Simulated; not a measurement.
**SiO2 (Quartz): G0W0 against the exchange fraction of its start**

Wanted: the sensitivity of G0W0 for SiO2 (Quartz) to the exact-exchange fraction.

Method: G0W0 on a series of starts, plane waves, PAW.

**1. The structure**

Symmetry: P3_121, No. 152, trigonal system. The conventional cell has a = 4.916 Å, b = 4.916 Å, c = 5.409 Å, α = 90.00°, β = 90.00°, γ = 120.00°. Si has 4 O at 1.61 Å nearest. Nearest to O lie 2 Si at 1.61 Å. Farther neighbours and most contacts between anions are not listed.

The cell and positions come from the Crystallography Open Database and are kept as given unless a step says otherwise.

**2. Start PBE**

Now the one-shot GW correction: screening in the RPA, then the self-energy of the levels asked for. This step takes PAW set soft_1 files.

This step: G0W0 on PBE, plane waves, PAW; PAW set soft_1.

The input, input.yaml:

```yaml
crystal:
  lattice:
    - [4.9158, 0.0, 0.0]
    - [-2.4579, 4.2572076799, 0.0]
    - [0.0, 0.0, 5.4091]
  atoms:
    - { symbol: Si, position: [0.5303, 0.0, 0.3333333333] }
    - { symbol: Si, position: [0.0, 0.5303, 0.6666666667] }
    - { symbol: Si, position: [0.4697, 0.4697, 0.0] }
    - { symbol: O, position: [0.1462, 0.4142, 0.881] }
    - { symbol: O, position: [0.5858, 0.732, 0.2143333333] }
    - { symbol: O, position: [0.268, 0.8538, 0.5476666667] }
    - { symbol: O, position: [0.4142, 0.1462, 0.119] }
    - { symbol: O, position: [0.732, 0.5858, 0.7856666667] }
    - { symbol: O, position: [0.8538, 0.268, 0.4523333333] }
kpoints:
  mp_grid: { grid: [6, 6, 2] }
hamiltonian:
  xc: pbe
  pseudopotentials: { kind: paw, paw: { folder: soft_1 } }
scf:
  occupations: { method: fixed }
gw:
  n_empty_bands: 472
  ecut_chi: 150.0
  qp_bands: [v3, c3]
  qp_kpoints: band_edges
  screening: { model: contour_deformation }
```

Launch:

```sh
> dft run input.yaml --threads 2 --pin off --max-ram 73728MiB --backend cuda --events-out ev --progress --plain --runs-dir out --devices 1 --max-vram 13GiB
```

Numbers of over 12 decimals in the logs are rounded to 6 here.

Log:

```text
GPUs: using 1 of 1 available (devices: 1).
Engine: dft, x86_64-unknown-linux-gnu
Pseudopotentials: kind: paw
Pseudopotential: Si, paw, valence charge 4, recommended cutoff 420 eV (normal), soft_1/Si.paw
Pseudopotential: O, paw, valence charge 6, recommended cutoff 420 eV (normal), soft_1/O.paw
Functional definition: PBE
  parameter kappa = 0.804
  parameter beta = 0.066725
  exchange = pbe_x(kappa = kappa, mu = beta*pi^2/3)
  correlation = pbe_c(beta = beta)
device memory: the entry about to start is reckoned to put 1.3 GiB on a device that reports 76.5 GiB free (of which the cap on the GPU budget leaves the run 13.0 GiB)
GPU FFT provider: cuFFT
GPU libraries: cuBLAS 13.8.2, cuFFT 12.4.0, cuSOLVER 12.3.4
Crystal: 9 atoms, lattice volume = 113.199 Å³
Basis set: ecut = 420 eV, 2209 PW (Γ)
Bands: 33, of which v1, the nominal top of the filled ones, is band 24 counted from 1 (23 counted from 0)
Symmetry: 6 space group operations
Space group: P3121 (ITA 152), of the structure as read, at distance tolerance 4.8e-5 Å
k-points: 14 of 72 (time reversal used)
Non-local potential: Si, projectors of the file, l = 0: 2, l = 1: 2, l = 2: 1
Non-local potential: O, projectors of the file, l = 0: 2, l = 1: 2, l = 2: 1
PAW form: soft (Blöchl's): semilocal exchange-correlation on the pseudo side does not see the compensation charge
PAW one-centre angular grid: Si, 110 points (default); XC on 64 Gauss nodes
PAW one-centre angular grid: O, 110 points (default); XC on 64 Gauss nodes
Initial density: superposition of atomic densities (chi_scale 0.1, normalization cell, long waves kept (reshape's long-wave potential 0.01 eV rms))
Initial wavefunctions: pseudopotential atomic-orbital guess
GPU buffer pool allocated for 51840 grid points (all kernels)
GPU transforms: local potential and band sums: pruned to the plane-wave sphere, on 36×36×40
Functional: x = pbe(κ = 0.804, μ = 0.219515), c = pbe(β = 0.066725)
SCF iter   1: F=—  HF=-5327.310034 eV  |F-HF|=—  |Δ(HF+E_count)|=         —  Δρ=1.35e-1  dr2=1.84e1  ethr=3.10e-3  ⟨swp⟩=5.0  Hψ=1958  notcnv=0  defer=83
preconditioner: auto → Resta (q_TF=auto, 2.365 Å⁻¹)  ε∞=2.8  [insulator: Δε(μ)=7.406 eV  Ē_g=18.274 eV  n_scr=22 (ndim 8)  ℏωp=24.2 eV  f_vac=0.003  ε∞_Penn≈2.8]
SCF iter   2: F=—  HF=-5322.203973 eV  |F-HF|=—  |Δ(HF+E_count)|=    5.11e0  Δρ=4.39e-2  dr2=9.34e-1  ethr=3.10e-3  ⟨swp⟩=3.7  Hψ=1253  notcnv=0  defer=80
SCF iter   3: F=—  HF=-5322.139274 eV  |F-HF|=—  |Δ(HF+E_count)|=   6.47e-2  Δρ=2.18e-2  dr2=2.99e-1  ethr=1.95e-3  ⟨swp⟩=2.0  Hψ=456  notcnv=0  defer=93
SCF iter   4: F=—  HF=-5322.157019 eV  |F-HF|=—  |Δ(HF+E_count)|=   1.77e-2  Δρ=1.61e-3  dr2=2.25e-3  ethr=6.23e-4  ⟨swp⟩=3.0  Hψ=793  notcnv=0  defer=94
SCF iter   5: F=—  HF=-5322.161495 eV  |F-HF|=—  |Δ(HF+E_count)|=   4.48e-3  Δρ=3.23e-4  dr2=1.35e-4  ethr=4.70e-6  ⟨swp⟩=3.0  Hψ=749  notcnv=0  defer=96
SCF iter   6: F=—  HF=-5322.161647 eV  |F-HF|=—  |Δ(HF+E_count)|=   1.52e-4  Δρ=6.71e-5  dr2=7.10e-6  ethr=2.81e-7  ⟨swp⟩=2.0  Hψ=719  notcnv=0  defer=96
SCF iter   7: F=—  HF=-5322.161663 eV  |F-HF|=—  |Δ(HF+E_count)|=   1.59e-5  Δρ=1.18e-5  dr2=1.46e-7  ethr=1.48e-8  ⟨swp⟩=2.0  Hψ=820  notcnv=0  defer=93
SCF iter   8: F=-5322.161663 eV  HF=-5322.161663 eV  |F-HF|=9.37e-9  |Δ(HF+E_count)|=   4.56e-7  Δρ=2.27e-6  dr2=6.07e-9  ethr=2.08e-10  ⟨swp⟩=13.8  Hψ=2492  notcnv=0
SCF 1 converged in 8 iterations: F = -5322.161663 eV  dr2 = 6.07e-9
[...]
device memory: the entry about to start is reckoned to put 1.7 GiB on a device that reports 74.7 GiB free (of which the cap on the GPU budget leaves the run 13.0 GiB)
NSCF: frozen V_eff on 14 k-points
[...]
device memory: the entry about to start is reckoned to put 4.6 GiB on a device that reports 75.1 GiB free (of which the cap on the GPU budget leaves the run 13.0 GiB)
NSCF: frozen V_eff on 14 k-points
G₀W₀ screening: q 1/14
[... further progress lines ...]
SCF converged after 8 iterations
Free energy (F): -5322.161663 eV
Harris-Foulkes:  -5322.161663 eV  (|F-HF|=9.37e-9)
Internal energy: -5322.161663 eV  (E = F + TS)
E sigma→0 (E₀):  -5322.161663 eV
Fermi energy:    2.505985 eV
--- Per-component energies (eV) ---
  E_band       = -207.017289
  E_kinetic    = 1170.203674
  E_local      = -2937.722840  (includes V_loc(G=0)·N_el)
  E_nonlocal   = 381.345303
  E_hartree    = 1076.150027
  E_xc         = -604.017256
  E_vxc        = -698.164911  (∫ρ·V_xc dr)
  E_paw        = -2519.150676  (= ΣΔE_a)
  E_vpaw       = -274.983643  (= ΣTr[D̂ρ^β])
  E_aug_tail   = 0.005007  (compensation charges beyond the density's cutoff)
  E_ewald      = -1888.974903
  E_smearing   = -0.000000  (= −TS)
  E_closure    = 0.000000  (closes the sum)
  Σ components = -5322.161663   (vs F -5322.161663, Δ=0.00e0)
--- Band table (eV; the first three rows and the last of 14) ---
  k-point 0: bands = [... 20 lower, 1.5079, 1.8205, 2.1930, 2.1930, 8.5060, 11.8294, 11.8294, 12.2834, ... 5 higher]
  k-point 1: bands = [... 20 lower, 1.3086, 2.2919, 2.2919, 2.4149, 10.4573, 10.4573, 11.5754, 12.2593, ... 5 higher]
  k-point 2: bands = [... 20 lower, 1.5086, 1.7232, 2.2459, 2.2820, 8.9302, 11.8084, 11.8687, 12.3218, ... 5 higher]
  k-point 13: bands = [... 20 lower, 1.5706, 1.7439, 1.9218, 1.9218, 11.5329, 12.3161, 12.3161, 12.6111, ... 5 higher]
--- G₀W₀: contour deformation, 6 samples at zero and on the imaginary axis and 1 off it, 72 q-points, 472 empty bands' worth ---
  eigenvalues of the whole cell's RPA ε∞ on this k-mesh (on a slab, of 1 + 4πα/V) = 2.3356, 2.3356, 2.3674; static W/v taken at q = 0 is 0.422432
  bands read: the sum over 496 bands ends inside a degenerate multiplet in 1 slot, whose members it reads at an even weight; the widest, k=1: bands 496 to 497 (counted from 1) at 1/2 each
  gw.qp_kpoints: band_edges: 13 of 14 stored k-points solved, in 1 pass; an edge of the gap read off the rows below is read off those points alone
    valence top: of the k-points left out ik 13 came nearest to being solved in a further pass, in band 24 (counted from 1, as in the quasiparticle table): it holds the edge there only if its correction is more favourable than any solved in that band by at least 0.584 eV; those differ by 0.058 eV
    conduction bottom: of the k-points left out ik 13 came nearest to being solved in a further pass, in band 25 (counted from 1, as in the quasiparticle table): it holds the edge there only if its correction is more favourable than any solved in that band by at least 3.027 eV; those differ by 0.691 eV
    ik  band        ε_KS         Σx   Σc(E_QP)       V_xc       Z   E_QP_lin       E_QP  E_QP is
     0    22      1.8205   -26.3961     4.1774   -20.3098  0.8054    -0.1192    -0.0883  root
     0    23      2.1930   -26.2970     4.1018   -20.3260  0.8068     0.2950     0.3238  root
     0    24      2.1930   -26.2970     4.1018   -20.3260  0.8068     0.2950     0.3238  root
     0    25      8.5060    -7.8233    -3.4402   -12.4045  0.8665     9.6533     9.6471  root
     0    26     11.8294    -6.6235    -3.9287   -11.9548  0.8588    13.2437    13.2321  root
     0    27     11.8294    -6.6235    -3.9287   -11.9548  0.8588    13.2437    13.2321  root
     1    22      2.2919   -26.7791     4.1518   -20.7860  0.8062     0.4231     0.4507  root
     1    23      2.2919   -26.7791     4.1518   -20.7860  0.8062     0.4231     0.4507  root
     1    24      2.4149   -26.7585     4.1315   -20.7959  0.8063     0.5567     0.5838  root
     1    25     10.4573    -8.7034    -3.5633   -13.6348  0.8563    11.8356    11.8255  root
     1    26     10.4573    -8.7034    -3.5633   -13.6348  0.8563    11.8356    11.8255  root
     1    27     11.5754    -4.5713    -3.8652    -9.5563  0.8691    12.7023    12.6952  root
     2    22      1.7232   -26.2532     4.1761   -20.1507  0.8055    -0.2349    -0.2031  root
     2    23      2.2459   -26.5004     4.1260   -20.5167  0.8065     0.3599     0.3882  root
[...]
12    23      2.0708   -26.5966     4.1686   -20.5588  0.8055     0.1725     0.2016  root
    12    24      2.5060   -26.8465     4.1130   -20.9224  0.8069     0.6689     0.6950  root
    12    25     11.4447    -8.5240    -3.8179   -13.8449  0.8522    12.9612    12.9476  root
    12    26     11.4447    -8.5240    -3.8179   -13.8449  0.8522    12.9612    12.9476  root
    12    27     11.9297    -8.6359    -3.7614   -13.9239  0.8500    13.4707    13.4563  root
```

Wall time 36 s (1 × NVIDIA H100 80GB HBM3 (shared by 6 runs) with 2 threads of AMD EPYC 7R13 (Zen 3), shared host); peak memory 1.8 GiB; 51 s of CPU time.

Reading the cycles: dr2 is the Hartree energy of the density residual (eV), the measure of convergence; HF is the Harris–Foulkes estimate of the energy, which meets the free energy F at convergence.

Numbers from this step:

| Property | Result |
| --- | --- |
| bands summed | 496 |
| RPA ε∞ on this mesh (eigenvalues) | 2.336, 2.336, 2.367 |
| plane waves in the screening matrix | 455 |
| q-points in the mesh | 72 |
| G0W0 gap on the mesh | 8.952 eV |
| k of the valence top | 0.3333, 0.3333, 0 |
| k of the conduction bottom | 0, 0, 0 |
| starting gap on the mesh | 6.000 eV |
| Z at the valence top | 0.8069 |
| Z at the conduction bottom | 0.8665 |
| least direct G0W0 gap on the computed points | 9.323 eV |

The gap on the mesh goes from 6.00 eV to 8.95 eV, a correction of +2.95 eV. Between the two edge states, bare exchange in place of the xc potential would open the gap by 10.51 eV, and correlation takes back 7.55 eV.

**3. Start PBE with 5 % screened exact exchange**

The share of exact exchange in the start is moved, to follow start and result together. These starts are built on PBE, whatever the semilocal base run was.

This step: G0W0 on PBE, screened, (fraction 0.05, omega 0.2078 1/A), plane waves, PAW; PAW set soft_1.

Edit input.yaml of step 2 so:

```diff
@@ -18,3 +18,6 @@
 hamiltonian:
-  xc: pbe
+  xc:
+    exchange: pbe
+    correlation: pbe
+    exx: { coeff: 0.05, omega: 0.2078 }
   pseudopotentials: { kind: paw, paw: { folder: soft_1 } }
```

Log:

```text
GPUs: using 1 of 1 available (devices: 1).
[...]
davidson cushion auto → on  (no smearing: the cushion is to keep the highest requested band from converging to the state above it; pin scf.eigensolver.cushion to override)
[...]
GPU FFT provider: cuFFT
GPU libraries: cuBLAS 13.8.2, cuFFT 12.4.0, cuSOLVER 12.3.4
Crystal: 9 atoms, lattice volume = 113.199 Å³
Basis set: ecut = 420 eV, 2209 PW (Γ)
Bands: 33, of which v1, the nominal top of the filled ones, is band 24 counted from 1 (23 counted from 0)
Symmetry: 6 space group operations
[...]
k-points: 14 of 72 (time reversal used)
[...]
GPU buffer pool allocated for 51840 grid points (all kernels)
[...]
SCF iter   1: F=—  HF=-5327.224693 eV  |F-HF|=—  |Δ(HF+E_count)|=         —  Δρ=1.36e-1  dr2=1.86e1  ethr=1.00e-1  ⟨swp⟩=5.2  Hψ=1696  notcnv=0
[...]
0    22      1.5475   -26.4077     4.0637   -20.5910  0.8115    -0.2296    -0.2055  root
     0    23      1.9264   -26.3145     3.9931   -20.6048  0.8128     0.1874     0.2099  root
     0    24      1.9264   -26.3145     3.9931   -20.6048  0.8128     0.1874     0.2099  root
     0    25      8.6046    -7.6905    -3.3884   -12.1734  0.8713     9.7045     9.6992  root
     0    26     11.9521    -6.5214    -3.8542   -11.7156  0.8639    13.3020    13.2922  root
     0    27     11.9521    -6.5214    -3.8542   -11.7156  0.8639    13.3020    13.2922  root
     1    22      2.0245   -26.7826     4.0408   -21.0530  0.8122     0.3143     0.3357  root
     1    23      2.0245   -26.7826     4.0408   -21.0530  0.8122     0.3143     0.3357  root
[...]
12    24      2.2422   -26.8494     4.0043   -21.1846  0.8129     0.5614     0.5817  root
    12    25     11.5737    -8.3431    -3.7403   -13.5100  0.8577    13.0116    13.0003  root
    12    26     11.5737    -8.3431    -3.7403   -13.5100  0.8577    13.0116    13.0003  root
    12    27     12.0581    -8.4931    -3.6863   -13.6360  0.8555    13.5269    13.5148  root
[key lines of the parts left out:]
Free energy (F): -5322.352790 eV
Fermi energy:    2.242221 eV
```

Elapsed: 58 s, on 1 × NVIDIA H100 80GB HBM3 (shared by 6 runs) with 2 threads; peak memory 2.2 GiB; 70 s of CPU time.

This step gave:

| Quantity | Value |
| --- | --- |
| bands summed | 496 |
| RPA ε∞ on this mesh (eigenvalues) | 2.282, 2.282, 2.312 |
| plane waves in the screening matrix | 455 |
| q-points in the mesh | 72 |
| G0W0 gap on the mesh | 9.117 eV |
| k of the valence top | 0.3333, 0.3333, 0 |
| k of the conduction bottom | 0, 0, 0 |
| starting gap on the mesh | 6.362 eV |
| Z at the valence top | 0.8129 |
| Z at the conduction bottom | 0.8713 |
| least direct G0W0 gap on the computed points | 9.489 eV |

Against the run with 6×6×2 mesh, 472 empty bands, screening to 150 eV, PAW set soft_1 files on PBE, the gap moves by +0.17 eV, while the start moved by +0.36 eV.

**4. Start PBE with 40 % screened exact exchange**

This step: G0W0 on PBE, screened, (fraction 0.4, omega 0.2078 1/A), plane waves, PAW; PAW set soft_1.

Edit input.yaml of step 3 so:

```diff
@@ -21,3 +21,3 @@
     correlation: pbe
-    exx: { coeff: 0.05, omega: 0.2078 }
+    exx: { coeff: 0.4, omega: 0.2078 }
   pseudopotentials: { kind: paw, paw: { folder: soft_1 } }
```

Log:

```text
exact exchange: scf.exx.singularity resolves to wigner_seitz, which cuts the screened interaction at the faces of the exchange supercell's Wigner-Seitz cell, so that each pair interacts once, at the shortest of its separations (the periodic images that this leaves out come, for a point-like exchange hole, to about 0.002 eV on a filled level). The cut falls within the interaction's reach, and what an exchange supercel [...]
GPUs: using 1 of 1 available (devices: 1).
[...]
1    22      0.0966   -26.8057     3.3756   -22.9916  0.8478    -0.3428    -0.3419  root
     1    23      0.0966   -26.8057     3.3756   -22.9916  0.8478    -0.3428    -0.3419  root
[...]
13    24     -0.2986   -26.2728     3.3593   -22.4284  0.8475    -0.7849    -0.7837  root
    13    25     12.8798   -10.1463    -3.8084   -15.1956  0.8797    14.1265    14.1208  root
    13    26     13.2471    -5.6582    -3.2357    -9.6904  0.8939    14.0459    14.0437  root
    13    27     13.2471    -5.6582    -3.2357    -9.6904  0.8939    14.0459    14.0437  root
[key lines of the parts left out:]
Free energy (F): -5324.105872 eV
Fermi energy:    0.338369 eV
```

It took 62 s on 1 × NVIDIA H100 80GB HBM3 (shared by 6 runs) with 2 threads; peak memory 2.2 GiB; 73 s of CPU time.

Numbers from this step:

```yaml
bands_summed: 496
rpa_eps_infinity_on_this_mesh_eigenvalues: 1.996, 1.996, 2.015
plane_waves_in_the_screening_matrix: 455
g0w0_gap_on_the_mesh: 10.13 eV
k_of_the_valence_top: 0.3333, 0.3333, 0
k_of_the_conduction_bottom: 0, 0, 0
starting_gap_on_the_mesh: 8.958 eV
least_direct_g0w0_gap_on_the_computed_points: 10.50 eV
```

Against the run with 6×6×2 mesh, 472 empty bands, screening to 150 eV, PAW set soft_1 files on PBE with 5 % screened exact exchange, the gap moves by +1.01 eV, while the start moved by +2.60 eV.

**5. Start PBE with 60 % screened exact exchange**

This step: G0W0 on PBE, screened, (fraction 0.6, omega 0.2078 1/A), plane waves, PAW; PAW set soft_1.

Edit input.yaml of step 4 so:

```diff
@@ -21,3 +21,3 @@
     correlation: pbe
-    exx: { coeff: 0.4, omega: 0.2078 }
+    exx: { coeff: 0.6, omega: 0.2078 }
   pseudopotentials: { kind: paw, paw: { folder: soft_1 } }
```

Log:

```text
[...]
GPUs: using 1 of 1 available (devices: 1).
[...]
GPU FFT provider: cuFFT
GPU libraries: cuBLAS 13.8.2, cuFFT 12.4.0, cuSOLVER 12.3.4
Crystal: 9 atoms, lattice volume = 113.199 Å³
Basis set: ecut = 420 eV, 2209 PW (Γ)
Bands: 33, of which v1, the nominal top of the filled ones, is band 24 counted from 1 (23 counted from 0)
Symmetry: 6 space group operations
[...]
k-points: 14 of 72 (time reversal used)
[...]
1    22     -1.0435   -26.8186     3.0671   -24.1468  0.8640    -0.6487    -0.6481  root
     1    23     -1.0435   -26.8186     3.0671   -24.1468  0.8640    -0.6487    -0.6481  root
[...]
13    24     -1.4483   -26.3164     3.0498   -23.6252  0.8637    -1.0901    -1.0896  root
    13    25     13.5584    -9.8447    -3.5771   -14.2459  0.8932    14.3845    14.3825  root
    13    26     13.6723    -5.1646    -3.0154    -8.7188  0.9073    14.2118    14.2109  root
    13    27     13.6723    -5.1646    -3.0154    -8.7188  0.9073    14.2118    14.2109  root
[key lines of the parts left out:]
Free energy (F): -5325.405482 eV
Fermi energy:    -0.789500 eV
```

The job ended after 54 s (1 × NVIDIA H100 80GB HBM3 (shared by 6 runs) with 2 threads; peak memory 2.2 GiB; 62 s of CPU time).

Numbers from this step:

* bands summed: 496
* RPA ε∞ on this mesh (eigenvalues): 1.881, 1.881, 1.896
* plane waves in the screening matrix: 455
* G0W0 gap on the mesh: 10.62 eV
* k of the valence top: 0.3333, 0.3333, 0
* k of the conduction bottom: 0, 0, 0
* starting gap on the mesh: 10.48 eV
* least direct G0W0 gap on the computed points: 10.99 eV

Against the run with 6×6×2 mesh, 472 empty bands, screening to 150 eV, PAW set soft_1 files on PBE with 40 % screened exact exchange, the gap moves by +0.49 eV, while the start moved by +1.52 eV.

(Continued in part 2 of 2.)

[Paths, hosts, dates, memory and timing lines, banners, echoed tables and standing remarks are left out of the program output.]

[Logs are printed without paths, hosts, clocks, repeated set-up lines and the standing remarks that a program may print on its own settings, such as how far it seeks lower states.]

[Runs of the session that timed out or met a known fault of the program may be left out.]

[Cells called generated may have been cut or substituted from an entry of the Crystallography Open Database or the Materials Project.]

[Hosts, paths, dates, database ids (printed as entryN), source tags and the programs' standing remarks are cut or masked in the printed files.]
